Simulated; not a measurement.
**Band gap of CaSnO3 (R-3) from density functionals to GW**

What gap does each level of theory give for CaSnO3 (R-3), and in what time?

Calculated with an electronic-structure code; density functionals, hybrids and G0W0, plane waves, PAW.

## 1. The starting structure

Symmetry: R-3, No. 148, trigonal system. The conventional cell has a = 5.487 Å, b = 5.487 Å, c = 15.287 Å, α = 90.00°, β = 90.00°, γ = 120.00°. Nearest to Ca lie 6 O at 2.29 to 2.57 Å. Sn has 6 O at 2.01 to 2.06 Å nearest. O has 2 Sn at 2.01 to 2.06 Å and 2 Ca at 2.29 to 2.57 Å nearest. Farther neighbours and most contacts between anions are not listed.

The cell and positions come from the Crystallography Open Database and are kept as given unless a step says otherwise. The default PAW set here is soft_2. Its files were made with PBE.

## 2. LDA on the 6×6×6 mesh

Levels along a band path and on the mesh show where this functional puts the band edges.

This step: DFT, LDA, plane waves, PAW.

input.yaml

```yaml
crystal:
  lattice:
    - [2.7435189152, 1.5839713842, 5.0955018022]
    - [-2.7435189152, 1.5839713842, 5.0955018022]
    - [0.0, -3.1679427685, 5.0955018022]
  atoms:
    - { symbol: Ca, position: [0.633, 0.633, 0.633] }
    - { symbol: Ca, position: [0.367, 0.367, 0.367] }
    - { symbol: Sn, position: [0.8447, 0.8447, 0.8447] }
    - { symbol: Sn, position: [0.1553, 0.1553, 0.1553] }
    - { symbol: O, position: [0.8, 0.04, 0.447] }
    - { symbol: O, position: [0.04, 0.447, 0.8] }
    - { symbol: O, position: [0.447, 0.8, 0.04] }
    - { symbol: O, position: [0.2, 0.96, 0.553] }
    - { symbol: O, position: [0.96, 0.553, 0.2] }
    - { symbol: O, position: [0.553, 0.2, 0.96] }
kpoints:
  mp_grid: { grid: [6, 6, 6] }
  band_path:
    path:
      - [[0.0, 0.0, 0.0], [-0.5, -0.5, -0.5], [-0.5, -0.23108797, -0.76891203]]
      - [[-0.23108797, 0.23108797, -0.5], [0.0, 0.0, -0.5], [0.0, 0.0, 0.0], [0.0, 0.36554398, -0.36554398]]
      - [[-0.36554398, 0.0, -0.63445602], [-0.5, 0.0, -0.5], [0.0, 0.0, 0.0]]
    npoints: 10
hamiltonian:
  xc: lda
scf:
  occupations: { method: fermi_dirac, width: 0.02 }
  n_extra_bands: 7
output:
  eigenvalues: true
  write_density: true
  write_potential: true
  elf: true
  volumetric_format: npy
```

Started as:

```
> dft run input.yaml --threads 3 --pin off --max-ram 64512MiB --backend cuda --events-out ev --progress --plain --runs-dir out --devices 1 --max-vram 24GiB  # rebuilt from the run's record
```

Numbers of over 12 decimals in the logs are rounded to 6 here.

The program printed:

```text
scf.n_extra_bands = 7 over 42 filled bands (N_el = 84.0): the run solves 49 bands
GPUs: using 1 of 1 available (devices: 1).
Engine: dft, x86_64-unknown-linux-gnu
Pseudopotentials: kind: paw
Pseudopotential: Ca, paw, valence charge 10, recommended cutoff 420 eV (normal), Ca.paw
Pseudopotential: Sn, paw, valence charge 14, recommended cutoff 420 eV (normal), Sn.paw
Pseudopotential: O, paw, valence charge 6, recommended cutoff 420 eV (normal), O.paw
Functional definition: SPW92
  exchange = slater_x
  correlation = pw_c
device memory: the entry about to start is reckoned to put 5.1 GiB on a device that reports 66.7 GiB free (of which the cap on the GPU budget leaves the run 24.0 GiB)
GPU FFT provider: cuFFT
GPU libraries: cuBLAS 13.8.2, cuFFT 12.4.0, cuSOLVER 12.3.4
Crystal: 10 atoms, lattice volume = 132.860 Å³
Basis set: ecut = 420 eV, 2579 PW (Γ)
Bands: 49, of which v1, the nominal top of the filled ones, is band 42 counted from 1 (41 counted from 0)
Symmetry: 6 space group operations
Space group: R-3 (ITA 148), of the structure as read, at distance tolerance 5.1e-5 Å
k-points: 40 of 216
Non-local potential: Ca, projectors of the file, l = 0: 3, l = 1: 2, l = 2: 2
Non-local potential: Sn, projectors of the file, l = 0: 2, l = 1: 2, l = 2: 2, l = 3: 2
Non-local potential: O, projectors of the file, l = 0: 2, l = 1: 2, l = 2: 1
PAW form: soft (Blöchl's): semilocal exchange-correlation on the pseudo side does not see the compensation charge
PAW frozen core: Ca, regenerated for the run's functional, and the local potential with it (the file was generated under x = pbe(κ = 0.804, μ = 0.219515), c = pbe(β = 0.066725))
PAW frozen core: Sn, regenerated for the run's functional, and the local potential with it (the file was generated under x = pbe(κ = 0.804, μ = 0.219515), c = pbe(β = 0.066725))
PAW frozen core: O, regenerated for the run's functional, and the local potential with it (the file was generated under x = pbe(κ = 0.804, μ = 0.219515), c = pbe(β = 0.066725))
PAW one-centre angular grid: Ca, 110 points (default); XC on 64 Gauss nodes
PAW one-centre angular grid: Sn, 590 points (default); XC on 64 Gauss nodes
PAW one-centre angular grid: O, 110 points (default); XC on 64 Gauss nodes
Initial density: superposition of atomic densities (neutral atoms: chi_scale 0, normalization atom), corrected by the library's trained network
Initial wavefunctions: pseudopotential atomic-orbital guess
GPU buffer pool allocated for 91125 grid points (all kernels)
GPU transforms: local potential and band sums: pruned to the plane-wave sphere, on 45×45×45
Functional: x = slater, c = lda
SCF iter   1: F=—  HF=-18643.986835 eV  |F-HF|=—  |Δ(HF+E_count)|=         —  Δρ=1.64e-2  dr2=3.12e-1  ethr=1.77e-3  ⟨swp⟩=10.8  Hψ=9974  notcnv=0
preconditioner: auto → Resta (q_TF=auto, 2.528 Å⁻¹)  ε∞=3.8  [insulator: Δε(μ)=3.087 eV  Ē_g=17.227 eV  σ=0.020 eV  W_gap=1.00  n_scr=34 (ndim 8)  ℏωp=28.8 eV  f_vac=0.048  D(μ)=0.00/eV (n_scr^D=0)  ε∞_Penn≈3.8]
SCF iter   2: F=—  HF=-18643.903363 eV  |F-HF|=—  |Δ(HF+E_count)|=   8.35e-2  Δρ=4.85e-3  dr2=1.23e-2  ethr=3.71e-4  ⟨swp⟩=2.0  Hψ=3199  notcnv=0  defer=100
SCF iter   3: F=—  HF=-18643.899657 eV  |F-HF|=—  |Δ(HF+E_count)|=   3.71e-3  Δρ=2.07e-3  dr2=3.48e-3  ethr=1.47e-5  ⟨swp⟩=2.4  Hψ=3463  notcnv=0  defer=100
SCF iter   4: F=—  HF=-18643.898721 eV  |F-HF|=—  |Δ(HF+E_count)|=   9.36e-4  Δρ=7.59e-4  dr2=5.49e-4  ethr=4.14e-6  ⟨swp⟩=1.8  Hψ=1923  notcnv=0  defer=100
SCF iter   5: F=—  HF=-18643.898480 eV  |F-HF|=—  |Δ(HF+E_count)|=   2.41e-4  Δρ=1.22e-4  dr2=1.98e-5  ethr=6.54e-7  ⟨swp⟩=3.0  Hψ=3687  notcnv=0  defer=100
SCF iter   6: F=—  HF=-18643.898722 eV  |F-HF|=—  |Δ(HF+E_count)|=   2.42e-4  Δρ=1.50e-5  dr2=4.87e-7  ethr=2.36e-8  ⟨swp⟩=2.0  Hψ=3597  notcnv=0  defer=100
SCF iter   7: F=-18643.898722 eV  HF=-18643.898722 eV  |F-HF|=1.28e-9  |Δ(HF+E_count)|=   3.99e-8  Δρ=2.99e-6  dr2=1.53e-8  ethr=1.19e-10  ⟨swp⟩=10.2  Hψ=6423  notcnv=0
SCF 1 converged in 7 iterations: F = -18643.898722 eV  dr2 = 1.53e-8
[...]
device memory: the entry about to start is reckoned to put 7.1 GiB on a device that reports 66.5 GiB free (of which the cap on the GPU budget leaves the run 24.0 GiB)
NSCF: frozen V_eff on 73 k-points, pencils in batches of 32, up to order 216
SCF converged after 7 iterations
Free energy (F): -18643.898722 eV
Harris-Foulkes:  -18643.898722 eV  (|F-HF|=1.28e-9)
Internal energy: -18643.898722 eV  (E = F + TS)
E sigma→0 (E₀):  -18643.898722 eV
Fermi energy:    9.026204 eV
--- Per-component energies (eV) ---
  E_band       = -392.554414
  E_kinetic    = 1992.326753
  E_local      = -5371.672074  (includes V_loc(G=0)·N_el)
  E_nonlocal   = 384.641638
  E_hartree    = 2399.589664
  E_xc         = -1462.601938
  E_vxc        = -1097.519410  (∫ρ·V_xc dr)
  E_paw        = -10529.072969  (= ΣΔE_a)
  E_vpaw       = -1099.529883  (= ΣTr[D̂ρ^β])
  E_aug_tail   = 0.014891  (compensation charges beyond the density's cutoff)
  E_ewald      = -6059.122345
  E_core_change = 1.997657  (= ΣΔE_core)
  E_smearing   = -0.000000  (= −TS)
  E_closure    = 0.000000  (closes the sum)
  Σ components = -18643.898722   (vs F -18643.898722, Δ=0.00e0)
--- Band table (eV; the first three rows and the last of 40) ---
  k-point 0: bands = [... 38 lower, 6.9839, 7.0036, 7.0333, 7.0333, 10.6192, 13.8417, 14.0751, 14.0751, ... 3 higher]
  k-point 1: bands = [... 38 lower, 6.9316, 6.9994, 7.1097, 7.2013, 11.1452, 13.6897, 13.8770, 13.9555, ... 3 higher]
  k-point 2: bands = [... 38 lower, 6.9971, 7.0966, 7.1422, 7.2316, 12.1968, 13.5273, 13.7149, 13.8905, ... 3 higher]
  k-point 39: bands = [... 38 lower, 7.1450, 7.1450, 7.1511, 7.1511, 12.0187, 13.7406, 14.2604, 14.2604, ... 3 higher]
```

The job ended after 3 s (1 × NVIDIA H100 80GB HBM3 (shared by 3 runs) with 3 threads of AMD EPYC 7R13 (Zen 3), shared host; peak memory 1 GiB).

The column dr2 measures how far the density is from self-consistency, as an energy; F and HF (Harris–Foulkes) agree once it is small.

This step gave:

| Quantity | Value |
| --- | --- |
| filled bands | 42 |
| gap | 3.240 eV |
| valence top at | k = (0.167, 0.333, -0.167) |
| conduction bottom at | Γ |
| least direct gap | 3.586 eV |

Over mesh and path the gap is 3.240 eV, from k = (0.167, 0.333, -0.167) to k = Γ. The least direct gap found is 3.586 eV, at k = Γ.

## 3. LDA+SOC on the 6×6×6 mesh

This run has two-component orbitals with spin-orbit coupling.

This step: DFT, LDA with spin-orbit coupling, plane waves, PAW.

input.yaml, the sections that differ from step 2:

```yaml
kpoints:
  mp_grid: { grid: [6, 6, 6] }
  band_path:
    path:
      - [0.0, 0.0, 0.0]
      - [-0.5, -0.5, -0.5]
      - [-0.5, -0.23108797, -0.76891203]
      - [-0.23108797, 0.23108797, -0.5]
      - [0.0, 0.0, -0.5]
      - [0.0, 0.36554398, -0.36554398]
      - [-0.36554398, 0.0, -0.63445602]
      - [-0.5, 0.0, -0.5]
      - [0.1666666667, 0.3333333333, -0.1666666667]
    npoints: 1
scf:
  occupations: { method: fixed }
  n_extra_bands: 14
magnetization:
  noncollinear: true
  spin_orbit: true
output:
  eigenvalues: true
# crystal, hamiltonian: as in step 2
```

The program printed:

```text
[...]
GPUs: using 1 of 1 available (devices: 1).
[...]
non-collinear run that drives no moment, with spin-orbit: no starting moment large enough to seed its density (crystal.atoms[].spin), no starting occupations that ask for one, no magnetisation constraint and no magnetic field, so the semilocal B_xc is pinned to zero
[...]
GPU FFT provider: cuFFT
GPU libraries: cuBLAS 13.8.2, cuFFT 12.4.0, cuSOLVER 12.3.4
Crystal: 10 atoms, lattice volume = 132.860 Å³
Basis set: ecut = 420 eV, 2579 PW (Γ)
Bands: 98, of which v1, the nominal top of the filled ones, is band 84 counted from 1 (83 counted from 0)
Symmetry: 6 space group operations + 6 with time reversal
[...]
k-points: 40 of 216
Projection manifold: j_resolved (fully-relativistic pseudo-atomic orbitals)
[...]
GPU buffer pool allocated for 91125 grid points (all kernels)
[...]
site 5: m = (+0.0000, +0.0000, +0.0000) μB, |m| = 0.0000 μB  (R = 0.83 Å)
  site 6: m = (+0.0000, +0.0000, +0.0000) μB, |m| = 0.0000 μB  (R = 0.83 Å)
  site 7: m = (+0.0000, +0.0000, +0.0000) μB, |m| = 0.0000 μB  (R = 0.83 Å)
  site 8: m = (+0.0000, +0.0000, +0.0000) μB, |m| = 0.0000 μB  (R = 0.83 Å)
  site 9: m = (+0.0000, +0.0000, +0.0000) μB, |m| = 0.0000 μB  (R = 0.83 Å)
Free energy (F): -18648.055798 eV
[...]
Internal energy: -18648.055798 eV  (E = F + TS)
E sigma→0 (E₀):  -18648.055798 eV
Fermi energy:    7.378246 eV
[...]
--- Band table (eV; the first three rows and the last of 40) ---
  k-point 0: bands = [... 80 lower, 7.0321, 7.0321, 7.0388, 7.0388, 10.6213, 10.6213, 13.8405, 13.8405, ... 10 higher]
  k-point 1: bands = [... 80 lower, 7.1090, 7.1090, 7.2014, 7.2014, 11.1469, 11.1469, 13.6881, 13.6881, ... 10 higher]
  k-point 2: bands = [... 80 lower, 7.1414, 7.1414, 7.2314, 7.2314, 12.1983, 12.1983, 13.5259, 13.5259, ... 10 higher]
  k-point 39: bands = [... 80 lower, 7.1455, 7.1455, 7.1559, 7.1559, 12.0218, 12.0218, 13.7262, 13.7262, ... 10 higher]
[key lines of the parts left out:]
SCF converged after 9 iterations
Magnetization: |M| = 0.0000 μB,  M = (+0.0000, +0.0000, +0.0000) μB
```

Wall time 8.8 s (1 × NVIDIA H100 80GB HBM3 (shared by 3 runs) with 3 threads); peak memory 1.1 GiB; 13 s of CPU time.

This step gave:

```
gap                  : 3.243 eV
valence top at       : k = (0.167, 0.333, -0.167)
conduction bottom at : Γ
least direct gap     : 3.583 eV
```

Over mesh and listed points the gap is 3.243 eV, from k = (0.167, 0.333, -0.167) to k = Γ. The least direct gap found is 3.583 eV, at k = Γ. LDA+SOC against LDA: 3.243 − 3.240 = +0.003 eV, with the same mesh, set of files (read in its fully relativistic form for the spin-orbit run) and cutoff, and both edges at the same k points. The spin-orbit run sees mesh and listed points alone, so its gap is an upper bound: the coupling can move an edge off these points, and the change over the zone, its sign included where it is small, is not known.

## 4. HSE06 on the 4×4×4 mesh

HSE06 mixes in a quarter of exact exchange at short range.

This step: DFT, HSE06, plane waves, PAW.

Edit input.yaml of step 3 so:

```diff
@@ -17,3 +17,3 @@
 kpoints:
-  mp_grid: { grid: [6, 6, 6] }
+  mp_grid: { grid: [4, 4, 4] }
   band_path:
@@ -31,10 +31,11 @@
 hamiltonian:
-  xc: lda
+  xc: hse06
 scf:
   occupations: { method: fixed }
-  n_extra_bands: 14
-magnetization:
-  noncollinear: true
-  spin_orbit: true
+  n_extra_bands: 7
 output:
   eigenvalues: true
+  write_density: true
+  write_potential: true
+  elf: true
+  volumetric_format: npy
```

The program printed:

```text
[...]
GPUs: using 1 of 1 available (devices: 1).
[...]
davidson cushion auto → on  (no smearing: the cushion is to keep the highest requested band from converging to the state above it; pin scf.eigensolver.cushion to override)
[...]
GPU FFT provider: cuFFT
GPU libraries: cuBLAS 13.8.2, cuFFT 12.4.0, cuSOLVER 12.3.4
Crystal: 10 atoms, lattice volume = 132.860 Å³
Basis set: ecut = 420 eV, 2579 PW (Γ)
[...]
Fermi energy:    6.584071 eV
[...]
--- Band table (eV; the first three rows and the last of 14) ---
  k-point 0: bands = [... 38 lower, 6.2279, 6.2379, 6.2915, 6.2915, 11.6223, 15.1801, 15.4512, 15.4512, ... 3 higher]
  k-point 1: bands = [... 38 lower, 6.2380, 6.2739, 6.3731, 6.5108, 12.6948, 14.8961, 15.1313, 15.2706, ... 3 higher]
  k-point 2: bands = [... 38 lower, 6.3185, 6.3497, 6.3691, 6.3711, 14.1140, 14.7260, 15.1608, 15.2088, ... 3 higher]
  k-point 13: bands = [... 38 lower, 6.3972, 6.3972, 6.3981, 6.3981, 13.1335, 14.8588, 15.6715, 15.6715, ... 3 higher]
[key lines of the parts left out:]
Free energy (F): -19102.717603 eV
```

It took 30 s on 1 × NVIDIA H100 80GB HBM3 (shared by 3 runs) with 3 threads; peak memory 1.6 GiB; 64 s of CPU time.

Numbers from this step:

| Property | Result |
| --- | --- |
| gap | 5.028 eV |
| valence top at | k = (0.167, 0.333, -0.167) |
| conduction bottom at | Γ |
| least direct gap | 5.331 eV |
| exact-exchange fraction | 0.25 |

Over mesh and listed points the gap is 5.028 eV, from k = (0.167, 0.333, -0.167) to k = Γ. The least direct gap found is 5.331 eV, at k = Γ. On the 4×4×4 mesh alone the same run gives 5.038 eV, so that mesh misses an edge of HSE06: 5.038 − 5.028 = +0.010 eV. HSE06 against LDA: 5.028 − 3.240 = +1.788 eV. The runs also differ in mesh (6×6×6 and 4×4×4), so how much of this comes from the functional alone is not known.

## 5. G0W0@LDA, 4×4×4 mesh, 1567 empty bands, screening to 300 eV, hard PAW files

G0W0 replaces the xc potential by a self-energy built once from the orbitals of the start. Levels are corrected in the window of bands that the input names, at points of the mesh.

This step: G0W0 on LDA, plane waves, PAW.

input.yaml

```yaml
crystal:
  lattice:
    - [2.7435189152, 1.5839713842, 5.0955018022]
    - [-2.7435189152, 1.5839713842, 5.0955018022]
    - [0.0, -3.1679427685, 5.0955018022]
  atoms:
    - { symbol: Ca, position: [0.633, 0.633, 0.633] }
    - { symbol: Ca, position: [0.367, 0.367, 0.367] }
    - { symbol: Sn, position: [0.8447, 0.8447, 0.8447] }
    - { symbol: Sn, position: [0.1553, 0.1553, 0.1553] }
    - { symbol: O, position: [0.8, 0.04, 0.447] }
    - { symbol: O, position: [0.04, 0.447, 0.8] }
    - { symbol: O, position: [0.447, 0.8, 0.04] }
    - { symbol: O, position: [0.2, 0.96, 0.553] }
    - { symbol: O, position: [0.96, 0.553, 0.2] }
    - { symbol: O, position: [0.553, 0.2, 0.96] }
kpoints:
  mp_grid: { grid: [4, 4, 4] }
hamiltonian:
  xc: lda
  pseudopotentials: { kind: paw, source: dft }
scf:
  occupations: { method: fixed }
gw:
  n_empty_bands: 1567
  ecut_chi: 300
  qp_bands: [v2, c2]
  qp_kpoints: band_edges
  screening: { model: contour_deformation }
```

The program printed:

```text
GPUs: using 1 of 1 available (devices: 1).
[...]
GPU FFT provider: cuFFT
GPU libraries: cuBLAS 13.8.2, cuFFT 12.4.0, cuSOLVER 12.3.4
Crystal: 10 atoms, lattice volume = 132.860 Å³
Basis set: ecut = 930 eV, 8575 PW (Γ)
Bands: 60, of which v1, the nominal top of the filled ones, is band 50 counted from 1 (49 counted from 0)
Symmetry: 6 space group operations
[...]
k-points: 14 of 64
[...]
1    52     14.4660    -7.4388    -5.1023   -14.1284  0.8190    16.0830    16.0532  root
[...]
13    49      8.0241   -26.3061     4.0015   -21.1231  0.7562     6.8234     6.8426  root
    13    50      8.0241   -26.3061     4.0015   -21.1231  0.7562     6.8234     6.8426  root
    13    51     12.8956   -13.6684    -4.1120   -18.8404  0.8095    13.9641    13.9556  root
    13    52     14.6157   -10.6665    -4.2154   -15.8763  0.8120    15.6197    15.6101  root
[key lines of the parts left out:]
SCF converged after 9 iterations
Free energy (F): -26045.913703 eV
Fermi energy:    8.224944 eV
```

Wall time 5 min (1 × NVIDIA H100 80GB HBM3 (shared by 3 runs) with 3 threads); peak memory 11 GiB; 9.9 min of CPU time.

This step gave:

| Property | Result |
| --- | --- |
| bands summed | 1617 |
| RPA ε∞ on this mesh (eigenvalues) | 3.393, 3.773, 3.773 |
| plane waves in the screening matrix | 1581 |
| G0W0 gap over the corrected points | 5.308 eV |
| k of the valence top | 0, 0.25, 0.25 |
| k of the conduction bottom | 0, 0, 0 |
| starting gap on the mesh | 3.271 eV |
| Z at the valence top | 0.7566 |
| Z at the conduction bottom | 0.8259 |
| least direct G0W0 gap over the corrected points | 5.606 eV |

Over all 14 irreducible mesh points the G0W0 gap is 5.308 eV, from k = (0.000, 0.250, 0.250) to k = Γ. The LDA gap of this run on the mesh is 3.271 eV. Other states bound it: the two that bound the G0W0 gap lie 3.281 eV apart in LDA, so state for state the correction is 5.308 − 3.281 = +2.027 eV, while gap against gap it is 5.308 − 3.271 = +2.037 eV.

[end of part 1 of 2]

[Paths, hosts, dates, memory and timing lines, banners, echoed tables and standing remarks are left out of the program output.]

[Logs are printed without paths, hosts, clocks, repeated set-up lines and the standing remarks that a program may print on its own settings, such as how far it seeks lower states.]

[Runs of the session that timed out or met a known fault of the program may be left out.]

[Cells called generated may have been cut or substituted from an entry of the Crystallography Open Database or the Materials Project.]

[Hosts, paths, dates, database ids (printed as entryN), source tags and the programs' standing remarks are cut or masked in the printed files.]

[Where an RPA ε∞ is given, it is that of the G0W0 mesh and is not shown converged in it. Names of k-points follow the symmetry that the program found, which can be lower than the space group named. Band edges on a path are those of the sampled points; other points can move an edge, and change direct to indirect where valleys lie close.]

[Hybrid gaps are those of their k-mesh and are not shown converged in it.]
